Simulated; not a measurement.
All by the program, LDA, independent particles, without spin-orbit coupling, without spin polarisation; meshes and broadenings differ.

Problem. Order these by electronic dielectric constant ε∞ (mean of the axes), highest first.
A. Bi2Te2PbS2 (R-3m), 30.4 Å³ an atom
B. BeTe (F-43m), 21.3 Å³ an atom
C. MoSe2 (P6_3/mmc), 20.1 Å³ an atom
D. Te2Mo (P6_3/mmc), 25.0 Å³ an atom

Solution. A (24.06), D (19.03), C (15.32), B (8.18).

For reference: Te2Mo, least direct gap 1.03 eV, ε∞ = 21.27 along the first axis, strongest peak along the first axis at 2.54 eV; MoSe2, least direct gap 1.37 eV, ε∞ = 17.57 along the first axis, strongest peak along the first axis at 2.74 eV; BeTe, least direct gap 3.58 eV, ε∞ = 8.18 along the first axis, strongest peak along the first axis at 5.07 eV; Bi2Te2PbS2, least direct gap 0.23 eV, ε∞ = 24.74 along the first axis, strongest peak along the first axis at 2.29 eV.

Measured cost of this study's runs, whether or not they are used above (cutoff 420 eV), on shared hosts:

| run | level | formula | atoms | k-mesh | dense mesh | hardware | wall time |
| --- | --- | --- | --- | --- | --- | --- | --- |
| SCF and bands | PBE | Te2Mo | 6 | 7×7×2 | – | 4 threads of Intel Xeon 6975P-C (Granite Rapids) | 5.6 s |
| SCF and optical response | LDA | Te2Mo | 6 | 7×7×2 | 9×9×2 | 4 threads of Intel Xeon 6975P-C (Granite Rapids) | 73 s |
| SCF and bands | PBE | MoSe2 | 6 | 8×8×2 | – | 4 threads of Arm Neoverse V2 | 4.9 s |
| SCF and optical response | LDA | MoSe2 | 6 | 8×8×2 | 9×9×2 | 4 threads of Arm Neoverse V2 | 2.3 min |
| SCF and bands | PBE | BeTe | 2 | 7×7×7 | – | 4 threads of AMD EPYC 9R14 (Zen 4) | 0.65 s |
| SCF and optical response | LDA | BeTe | 2 | 7×7×7 | 8×8×8 | 4 threads of AMD EPYC 9R14 (Zen 4) | 3.4 s |
| SCF and bands | PBE | Bi2Te2PbS2 | 7 | 6×6×6 | – | 4 threads of Arm Neoverse V2 | 9.8 s |
| SCF and optical response | LDA | Bi2Te2PbS2 | 7 | 6×6×6 | 6×6×6 | 4 threads of Arm Neoverse V2 | 5.8 min |
